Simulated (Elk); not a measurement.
**KBr (Fm-3m): optical spectra by all-electron TDDFT kernels and BSE**

Aim: the absorption spectrum of KBr (Fm-3m) from independent particles, RPA, two TDDFT kernels and the Bethe-Salpeter equation.

Main program and level: Elk 11.2.3 (patched build); PBE with a scissors shift, linear response and BSE, all-electron APW+lo.

### 1. The starting structure

Symmetry: Fm-3m, No. 225, cubic system. The conventional cell has a = 6.600 Å, b = 6.600 Å, c = 6.600 Å, α = 90.00°, β = 90.00°, γ = 90.00°. Nearest to K lie 6 Br at 3.30 Å. Nearest to Br lie 6 K at 3.30 Å. Farther neighbours and most contacts between anions are not listed.

The cell and positions come from the Crystallography Open Database and are kept as given unless a step says otherwise.

### 2. Ground state

The input, elk.in:

```
tasks
  0

xctype
  20

rgkmax
  8.5

gmaxvr
  18.0

lmaxapw
  10

lmaxo
  8

nxlo
  2

lorbcnd
  .true.

autolinengy
  .true.

tshift
  .false.

ngridk
  6 6 6

swidth
  0.0005

maxscl
  80

sppath
  './'

avec
  0.0000000000 6.2360962113 6.2360962113
  6.2360962113 0.0000000000 6.2360962113
  6.2360962113 6.2360962113 0.0000000000

atoms
  2
  'K.in'
  1
  0.0000000000 0.0000000000 0.0000000000
  'Br.in'
  1
  0.5000000000 0.5000000000 0.5000000000
```

Command:

```console
$ OMP_NUM_THREADS=4 elk > log
```

Numbers of over 12 decimals in the logs are rounded to 6 here.

What it wrote:

```text
┌─────────────────────────┐
│ Elk code version 11.2.3 │
└─────────────────────────┘

All units are atomic (Hartree, Bohr, etc.)

┌─────────────────────────────────────────────────┐
│ Ground-state run starting from atomic densities │
└─────────────────────────────────────────────────┘

Lattice vectors :
   0.000000000       6.236096211       6.236096211
   6.236096211       0.000000000       6.236096211
   6.236096211       6.236096211       0.000000000

Reciprocal lattice vectors :
 -0.5037755267      0.5037755267      0.5037755267
  0.5037755267     -0.5037755267      0.5037755267
  0.5037755267      0.5037755267     -0.5037755267

Unit cell volume      :    485.0297935
Brillouin zone volume :   0.5114123231

Muffin-tin inner radius fraction :   0.1000000000E-01

Nuclei treated as point charges

Species : 1 (K)
 parameters loaded from : K.in
 name : potassium
 nuclear charge    :   -19.00000000
 electronic charge :    19.00000000
 atomic mass :    71271.84090
 muffin-tin radius :    2.400000000
 number of radial points in muffin-tin :    993
 inner part over the whole radius :   0.9891652203E-02
 number on inner part of muffin-tin    :    697
 approximate nuclear radius :   0.6514746337E-04
 number of mesh points to nuclear radius :    319
 atomic positions (lattice), magnetic fields (Cartesian) :
  1 :   0.00000000  0.00000000  0.00000000    0.00000000  0.00000000  0.00000000

Species : 2 (Br)
 parameters loaded from : Br.in
 name : bromine
 nuclear charge    :   -35.00000000
 electronic charge :    35.00000000
 atomic mass :    145656.0816
 muffin-tin radius :    2.400000000
 number of radial points in muffin-tin :    993
 inner part over the whole radius :   0.9934012010E-02
 number on inner part of muffin-tin    :    703
 approximate nuclear radius :   0.7858070945E-04
 number of mesh points to nuclear radius :    344
 atomic positions (lattice), magnetic fields (Cartesian) :
  1 :   0.50000000  0.50000000  0.50000000    0.00000000  0.00000000  0.00000000

Total number of atoms per unit cell :    2
Total muffin-tin volume :    115.8116716
 ratio of muffin-tin to unit cell volume :   0.2387722840

Spin treatment :
 spin-unpolarised

Number of Bravais lattice symmetries :   48
Number of crystal symmetries         :   48
Crystal has inversion symmetry
Real symmetric eigensolver will be used

k-point grid :      6     6     6
k-point offset :    0.000000000       0.000000000       0.000000000
k-point set is reduced with full crystal symmetry group
Total number of k-points :       16

Muffin-tin radius times maximum |G+k| :    8.500000000
 using average radius
Maximum |G+k| for APW functions       :    3.541666667
Maximum (1/2)|G+k|²                   :    6.271701389
Maximum |G| for potential and density :    18.00000000
Constant for pseudocharge density :   11
 order of it for each species :   18  18
[...]
│ Loop number : 1 │
└─────────────────┘

Energies :
 Fermi                       :    -0.118324
 sum of occupied eigenvalues :     -1870.4216933875
 electron kinetic            :      3279.7183281406
 core electron kinetic       :      3007.5530051507
 Coulomb                     :     -6363.1557601282
 Coulomb potential           :     -4979.5674157951
 nuclear-nuclear             :     -349.61519558455
 electron-nuclear            :     -7052.5470241306
 Hartree                     :      1039.0064595870
 Madelung                    :     -3873.3720522307
 xc potential                :     -170.57260573306
 exchange                    :     -123.37867444325
 correlation                 :     -2.469658
 electron entropic           :    -0.10302748256318E-11
 total energy                :     -3209.2857639980

Difference between fixed linearisation and Fermi energies (dlefe) :  -0.2011663018

Density of states at Fermi energy :   0.1998976290E-06
 (states/Hartree/unit cell)

Estimated indirect band gap :   0.1761140837
 from k-point 1 to k-point 1
Estimated direct band gap   :   0.1761140837
 at k-point 1

Charges :
 core                        :    28.00000000
 valence                     :    26.00000000
 interstitial                :    2.826868924
 muffin-tins (core leakage)
  species : 1 (K)
   atom 1                    :    17.55237763     ( -0.1029735177E-06)
  species : 2 (Br)
   atom 1                    :    33.62075344     (  0.2267116852E-04)
 total in muffin-tins        :    51.17313108
 total calculated charge     :    53.99997243
 total charge                :    54.00000000
 error                       :   0.2757122695E-04

[... loops left out ...]

┌──────────────────┐
│ Loop number : 15 │
└──────────────────┘

Energies :
 Fermi                       :    -0.18689263747152E-02
 sum of occupied eigenvalues :     -1864.1986465152
 electron kinetic            :      3279.0485143969
 core electron kinetic       :      3007.0960516366
 Coulomb                     :     -6362.1583334488
 Coulomb potential           :     -4979.7683234344
 nuclear-nuclear             :     -349.61519558455
 electron-nuclear            :     -7050.1725438062
 Hartree                     :      1037.6294059420
 Madelung                    :     -3872.2741717316
 xc potential                :     -163.47883747776
 exchange                    :     -123.32560507449
 correlation                 :     -2.469320
 electron entropic           :    -0.10270891588227E-11
 total energy                :     -3208.9047439355

Difference between fixed linearisation and Fermi energies (dlefe) :  -0.1572687026

Density of states at Fermi energy :   0.1998986125E-06
 (states/Hartree/unit cell)

Estimated indirect band gap :   0.1631553852
 from k-point 1 to k-point 1
Estimated direct band gap   :   0.1631553852
 at k-point 1

Charges :
 core                        :    28.00000000
 valence                     :    26.00000000
 interstitial                :    2.876059951
 muffin-tins (core leakage)
  species : 1 (K)
   atom 1                    :    17.59096740     ( -0.1018334679E-06)
  species : 2 (Br)
   atom 1                    :    33.53297265     (  0.2297725575E-04)
 total in muffin-tins        :    51.12394005
 total calculated charge     :    53.99997175
 total charge                :    54.00000000
 error                       :   0.2825117431E-04

┌──────────────────────────────┐
│ Self-consistent loop stopped │
└──────────────────────────────┘

Wrote STATE.OUT
```

Wall time 14 s (4 threads of Arm Neoverse V1, shared host); peak memory 0.21 GiB; 40 s of CPU time.

Gap 4.44 eV, least direct gap 4.44 eV on this mesh.

### 3. TB09 potential

The TB09 potential is fitted to give wider gaps than a GGA at the cost of a density functional; the difference of the two least direct gaps sets the scissors shift.

Edit elk.in of step 2 so:

```diff
@@ -4,3 +4,3 @@
 xctype
-  20
+  100 208 12
 
@@ -18,9 +18,3 @@
 
-nxlo
-  2
-
 lorbcnd
-  .true.
-
-autolinengy
   .true.
@@ -37,3 +31,12 @@
 maxscl
-  80
+  35
+
+mixtype
+  3
+
+epspot
+  1.e-5
+
+epsengy
+  1.0
```

Command:

```console
$ OMP_NUM_THREADS=4 elk > log
```

What it wrote:

```text
┌─────────────────────────┐
│ Elk code version 11.2.3 │
└─────────────────────────┘

All units are atomic (Hartree, Bohr, etc.)

┌─────────────────────────────────────────────────┐
│ Ground-state run starting from atomic densities │
└─────────────────────────────────────────────────┘

Lattice vectors :
   0.000000000       6.236096211       6.236096211
   6.236096211       0.000000000       6.236096211
   6.236096211       6.236096211       0.000000000

Reciprocal lattice vectors :
 -0.5037755267      0.5037755267      0.5037755267
[...]
valence                     :    26.00000000
 interstitial                :    2.634820131
 muffin-tins (core leakage)
  species : 1 (K)
   atom 1                    :    17.66029921     ( -0.1113839776E-06)
  species : 2 (Br)
   atom 1                    :    33.70488066     (  0.2085773497E-04)
 total in muffin-tins        :    51.36517987
 total calculated charge     :    53.99997308
 total charge                :    54.00000000
 error                       :   0.2692167933E-04

Tran-Blaha '09 constant c :    1.361527504

┌──────────────────────────────┐
│ Self-consistent loop stopped │
└──────────────────────────────┘

Wrote STATE.OUT
[key lines of the parts left out:]
total energy                :     -3082.7274691981
```

Run time: 52 s. Hardware: 4 threads; peak memory 0.25 GiB.

Gap 7.01 eV, least direct gap 7.01 eV on this mesh. The potential's own target was not met, but the gap had settled. The shift taken is 2.571 eV.

### 4. Shifted mesh for spectra

Spectra converge faster on a mesh shifted off the symmetry points, so the states are solved again there.

Edit elk.in of step 3 so:

```diff
@@ -4,3 +4,3 @@
 xctype
-  100 208 12
+  20
 
@@ -18,3 +18,9 @@
 
+nxlo
+  2
+
 lorbcnd
+  .true.
+
+autolinengy
   .true.
@@ -25,3 +31,3 @@
 ngridk
-  6 6 6
+  4 4 4
 
@@ -31,12 +37,9 @@
 maxscl
-  35
+  80
 
-mixtype
-  3
+vkloff
+  0.05 0.15 0.25
 
-epspot
-  1.e-5
-
-epsengy
-  1.0
+nempty
+  10
```

Command:

```console
$ OMP_NUM_THREADS=4 elk > log
```

What it wrote:

```text
┌─────────────────────────┐
│ Elk code version 11.2.3 │
└─────────────────────────┘

All units are atomic (Hartree, Bohr, etc.)

┌─────────────────────────────────────────────────┐
│ Ground-state run starting from atomic densities │
└─────────────────────────────────────────────────┘

Lattice vectors :
   0.000000000       6.236096211       6.236096211
   6.236096211       0.000000000       6.236096211
   6.236096211       6.236096211       0.000000000

Reciprocal lattice vectors :
 -0.5037755267      0.5037755267      0.5037755267
[...]
Charges :
 core                        :    28.00000000
 valence                     :    26.00000000
 interstitial                :    2.875984525
 muffin-tins (core leakage)
  species : 1 (K)
   atom 1                    :    17.59095945     ( -0.1018336437E-06)
  species : 2 (Br)
   atom 1                    :    33.53305602     (  0.2297744139E-04)
 total in muffin-tins        :    51.12401547
 total calculated charge     :    53.99997213
 total charge                :    54.00000000
 error                       :   0.2786907200E-04

┌──────────────────────────────┐
│ Self-consistent loop stopped │
└──────────────────────────────┘

Wrote STATE.OUT
[key lines of the parts left out:]
total energy                :     -3208.9047307485
```

It took 37 s on 4 threads; peak memory 0.24 GiB; 2.2 min of CPU time.

Gap 4.53 eV, least direct gap 4.53 eV on this mesh.

### 5. Independent particles

The simplest spectrum: a sum over transitions, no local fields.

Edit elk.in of step 4 so:

```diff
@@ -1,3 +1,4 @@
 tasks
-  0
+  120
+  121
 
@@ -33,8 +34,2 @@
 
-swidth
-  0.0005
-
-maxscl
-  80
-
 vkloff
@@ -44,2 +39,20 @@
   10
+
+swidth
+  0.00551
+
+scissor
+  0.09447
+
+gmaxrf
+  2.5
+
+wplot
+  320 100 0
+  0.0 0.5884
+
+optcomp
+  1 1
+  2 2
+  3 3
```

Command:

```console
$ OMP_NUM_THREADS=4 elk > log
```

What it wrote:

```text
┌─────────────────────────────────┐
│ Elk code version 11.2.3 started │
└─────────────────────────────────┘

Info(readinput): the functional depends on the density's gradient
 muffin-tin radial points multiplied by    2.00000
 (not where nrmtscf is given)

┌────────────────────┐
│ Current task : 120 │
└────────────────────┘

Info(genpmat): 1 of 64 k-points
Info(genpmat): 2 of 64 k-points
[... further progress lines ...]

Info(writepmat):
 momentum matrix elements written to file PMAT.OUT

┌────────────────────┐
│ Current task : 121 │
└────────────────────┘
Info(dielectric): 1 of 64 k-points
Info(dielectric): 2 of 64 k-points
[... further progress lines ...]

Info(dielectric):
 dielectric tensor written to EPSILON_ij.OUT
 optical conductivity written to SIGMA_ij.OUT
 for components
  i = 1, j = 1
  i = 2, j = 2
  i = 3, j = 3

┌──────────────────┐
│ Elk code stopped │
└──────────────────┘
```

Wall time 1.9 s (4 threads); peak memory 0.16 GiB.

ε(0) = 2.41, tallest peak 4.66 at 9.51 eV.

### 6. RPA with local fields

Local fields come in through the Hartree kernel.

Edit elk.in of step 5 so:

```diff
@@ -1,4 +1,3 @@
 tasks
-  120
-  121
+  320
 
@@ -47,3 +46,3 @@
 gmaxrf
-  2.5
+  1.5
 
@@ -57,2 +56,5 @@
   3 3
+
+fxctype
+  1
```

Command:

```console
$ OMP_NUM_THREADS=4 elk > log
```

What it wrote:

```text
┌─────────────────────────────────┐
│ Elk code version 11.2.3 started │
└─────────────────────────────────┘

Info(readinput): the functional depends on the density's gradient
 muffin-tin radial points multiplied by    2.00000
 (not where nrmtscf is given)

┌────────────────────┐
│ Current task : 320 │
└────────────────────┘
Info(tddftlr): 1 of 64 k-points
Info(tddftlr): 2 of 64 k-points
[... further progress lines ...]

Info(tddftlr):
 Dielectric tensor written to EPSILON_TDDFT_ij.OUT
 Inverse written to EPSINV_TDDFT_ij.OUT
 Macroscopic part written to EPSM_TDDFT_ij.OUT
 for components
  i = 1, j = 1
  i = 2, j = 2
  i = 3, j = 3

 Faraday angle parameters Δδ and Δβ written to FARADAY.OUT
 MOKE Kerr angle written to KERR_TDDFT.OUT
 Magnetic linear dichroism (MLD) spectrum written to MLD.OUT

 Note that the q-vector is zero and therefore the head of the
 tensor is a 3 × 3 matrix and the wings are 3 × ngrf matrices

┌──────────────────┐
│ Elk code stopped │
└──────────────────┘
```

Wall time 7.4 s (4 threads); peak memory 0.18 GiB; 28 s of CPU time.

ε(0) = 2.11, tallest peak 3.03 at 9.61 eV.

### 7. Bootstrap kernel

The bootstrap kernel is long-ranged and tied to the screening, and can bind an exciton.

Edit elk.in of step 6 so:

```diff
@@ -58,3 +58,3 @@
 fxctype
-  1
+  210
```

Command:

```console
$ OMP_NUM_THREADS=4 elk > log
```

What it wrote:

```text
┌─────────────────────────────────┐
│ Elk code version 11.2.3 started │
└─────────────────────────────────┘

Info(readinput): the functional depends on the density's gradient
 muffin-tin radial points multiplied by    2.00000
 (not where nrmtscf is given)

┌────────────────────┐
│ Current task : 320 │
└────────────────────┘
Info(tddftlr): 1 of 64 k-points
Info(tddftlr): 2 of 64 k-points
[... further progress lines ...]
Info(tddftlr): done 10 bootstrap iterations
 head of matrix v⁻¹⸍² f_xc v⁻¹⸍² :   0.2867253021
  multiplied by -4π gives α :   -3.603096410
Info(tddftlr): done 20 bootstrap iterations
 head of matrix v⁻¹⸍² f_xc v⁻¹⸍² :   0.2865877081
  multiplied by -4π gives α :   -3.601367354

Info(tddftlr):
 Dielectric tensor written to EPSILON_TDDFT_ij.OUT
 Inverse written to EPSINV_TDDFT_ij.OUT
 Macroscopic part written to EPSM_TDDFT_ij.OUT
 for components
  i = 1, j = 1
  i = 2, j = 2
  i = 3, j = 3

 Faraday angle parameters Δδ and Δβ written to FARADAY.OUT
 MOKE Kerr angle written to KERR_TDDFT.OUT
 Magnetic linear dichroism (MLD) spectrum written to MLD.OUT

 Note that the q-vector is zero and therefore the head of the
 tensor is a 3 × 3 matrix and the wings are 3 × ngrf matrices

┌──────────────────┐
│ Elk code stopped │
└──────────────────┘
```

Run time: 7.6 s. Hardware: 4 threads; peak memory 0.18 GiB; 28 s of CPU time.

ε(0) = 2.48, tallest peak 5.36 at 9.36 eV.

### 8. Adiabatic LDA kernel

A local kernel lacks the 1/q² term that binds excitons in a solid.

Edit elk.in of step 7 so:

```diff
@@ -58,3 +58,3 @@
 fxctype
-  210
+  3
```

Command:

```console
$ OMP_NUM_THREADS=4 elk > log
```

What it wrote:

```text
┌─────────────────────────────────┐
│ Elk code version 11.2.3 started │
└─────────────────────────────────┘

Info(readinput): the functional depends on the density's gradient
 muffin-tin radial points multiplied by    2.00000
 (not where nrmtscf is given)

┌────────────────────┐
│ Current task : 320 │
└────────────────────┘
Info(tddftlr): 1 of 64 k-points
Info(tddftlr): 2 of 64 k-points
[... further progress lines ...]

Info(tddftlr):
 Dielectric tensor written to EPSILON_TDDFT_ij.OUT
 Inverse written to EPSINV_TDDFT_ij.OUT
 Macroscopic part written to EPSM_TDDFT_ij.OUT
 for components
  i = 1, j = 1
  i = 2, j = 2
  i = 3, j = 3

 Faraday angle parameters Δδ and Δβ written to FARADAY.OUT
 MOKE Kerr angle written to KERR_TDDFT.OUT
 Magnetic linear dichroism (MLD) spectrum written to MLD.OUT

 Note that the q-vector is zero and therefore the head of the
 tensor is a 3 × 3 matrix and the wings are 3 × ngrf matrices

┌──────────────────┐
│ Elk code stopped │
└──────────────────┘
```

The job ended after 10 s (4 threads; peak memory 0.19 GiB).

ε(0) = 2.19, tallest peak 3.33 at 9.51 eV.

### 9. Inverse dielectric matrix

The static inverse dielectric matrix screens the electron-hole attraction in the next steps.

Edit elk.in of step 8 so:

```diff
@@ -1,3 +1,3 @@
 tasks
-  320
+  180
 
@@ -46,3 +46,3 @@
 gmaxrf
-  1.5
+  2.5
 
@@ -56,5 +56,2 @@
   3 3
-
-fxctype
-  3
```

Command:

```console
$ OMP_NUM_THREADS=4 elk > log
```

What it wrote:

```text
┌─────────────────────────────────┐
│ Elk code version 11.2.3 started │
└─────────────────────────────────┘

Info(readinput): the functional depends on the density's gradient
 muffin-tin radial points multiplied by    2.00000
 (not where nrmtscf is given)

┌────────────────────┐
│ Current task : 180 │
└────────────────────┘

Info(epsinv): 1 of 8 q-points
Info(epsinv): 2 of 8 q-points
[... further progress lines ...]

Info(writeepsinv):
 inverse RPA dielectric function, ϵ⁻¹(G,G',q,w), written to EPSINV.OUT

┌──────────────────┐
│ Elk code stopped │
└──────────────────┘
```

The job ended after 1.7 min (4 threads; peak memory 0.18 GiB).

### 10. BSE

Light makes an electron and a hole together. The Bethe-Salpeter equation adds their screened attraction and their exchange, in a window of bands around the gap.

Edit elk.in of step 9 so:

```diff
@@ -1,3 +1,5 @@
 tasks
-  180
+  185
+  186
+  187
 
@@ -57,2 +59,8 @@
 
+nvbse
+  3
+
+ncbse
+  3
+
 sppath
```

Command:

```console
$ OMP_NUM_THREADS=4 elk > log
```

What it wrote:

```text
┌─────────────────────────────────┐
│ Elk code version 11.2.3 started │
└─────────────────────────────────┘

Info(readinput): the functional depends on the density's gradient
 muffin-tin radial points multiplied by    2.00000
 (not where nrmtscf is given)

┌────────────────────┐
│ Current task : 185 │
└────────────────────┘

Info(writehmlbse): setting up BSE Hamiltonian matrix
Info(hmlxbse): 1 of 64 k-points
Info(hmlxbse): 2 of 64 k-points
[... further progress lines ...]

Info(writehmlbse): BSE Hamiltonian matrix written to HMLBSE.OUT

┌────────────────────┐
│ Current task : 186 │
└────────────────────┘
Info(writeevbse): diagonalising the BSE Hamiltonian matrix

Info(writeevbse):
 BSE eigenvectors and eigenvalues written to EVBSE.OUT
 BSE eigenvalues written to EIGVAL_BSE.OUT

┌────────────────────┐
│ Current task : 187 │
└────────────────────┘

Info(dielectric_bse):
 dielectric tensor written to EPSILON_BSE_ij.OUT
 for components
  i = 1, j = 1
  i = 2, j = 2
  i = 3, j = 3

┌──────────────────┐
│ Elk code stopped │
└──────────────────┘
```

Elapsed: 53 s, on 4 threads; peak memory 0.19 GiB.

ε(0) = 1.98, tallest peak 4.73 at 7.46 eV; lowest state 5.866 eV.

The ε₂, BSE has structure finer than the step of the table below, so its rows give means over 0.5 eV, whole bins alone (the curve runs from 0 to 16.0 eV). Peaks (eV: height): 5.85: 4.62, 6.70: 4.60, 7.46: 4.73, 8.11: 2.27, 9.01: 2.21, 10.26: 2.50.

Broadening 0.15 eV; scissors 2.57 eV from TB09; shifted mesh; transition window only; mean of xx, yy and zz. Limits: finite bands, cutoff and mesh; exciton not shown settled in the k mesh. The ε₂, BSE by photon energy; means over each step:

```
photon energy (eV)  ε₂, BSE
               0.5  0.00288
               1.0  0.00595
               1.5  0.00945
               2.0   0.0137
               2.5   0.0192
               3.0   0.0268
               3.5   0.0383
               4.0   0.0577
               4.5   0.0967
               5.0    0.206
               5.5    0.996
               6.0     2.87
               6.5     2.42
               7.0     2.44
               7.5     3.41
               8.0     1.86
               8.5     1.17
               9.0     1.71
               9.5     1.21
              10.0     1.53
              10.5     1.75
              11.0    0.717
              11.5    0.302
              12.0    0.103
              12.5   0.0496
              13.0   0.0331
              13.5   0.0244
              14.0   0.0189
              14.5   0.0152
              15.0   0.0125
              15.5   0.0105
```

(Part 1 of 2 ends here.)

[Paths, hosts, dates, memory and timing lines, banners, echoed tables and standing remarks are left out of the program output.]

[Logs are printed without paths, hosts, clocks, repeated set-up lines and the standing remarks that a program may print on its own settings, such as how far it seeks lower states.]

[Runs of the session that timed out or met a known fault of the program may be left out.]

[Hosts, paths, dates, database ids (printed as entryN), source tags and the programs' standing remarks are cut or masked in the printed files.]
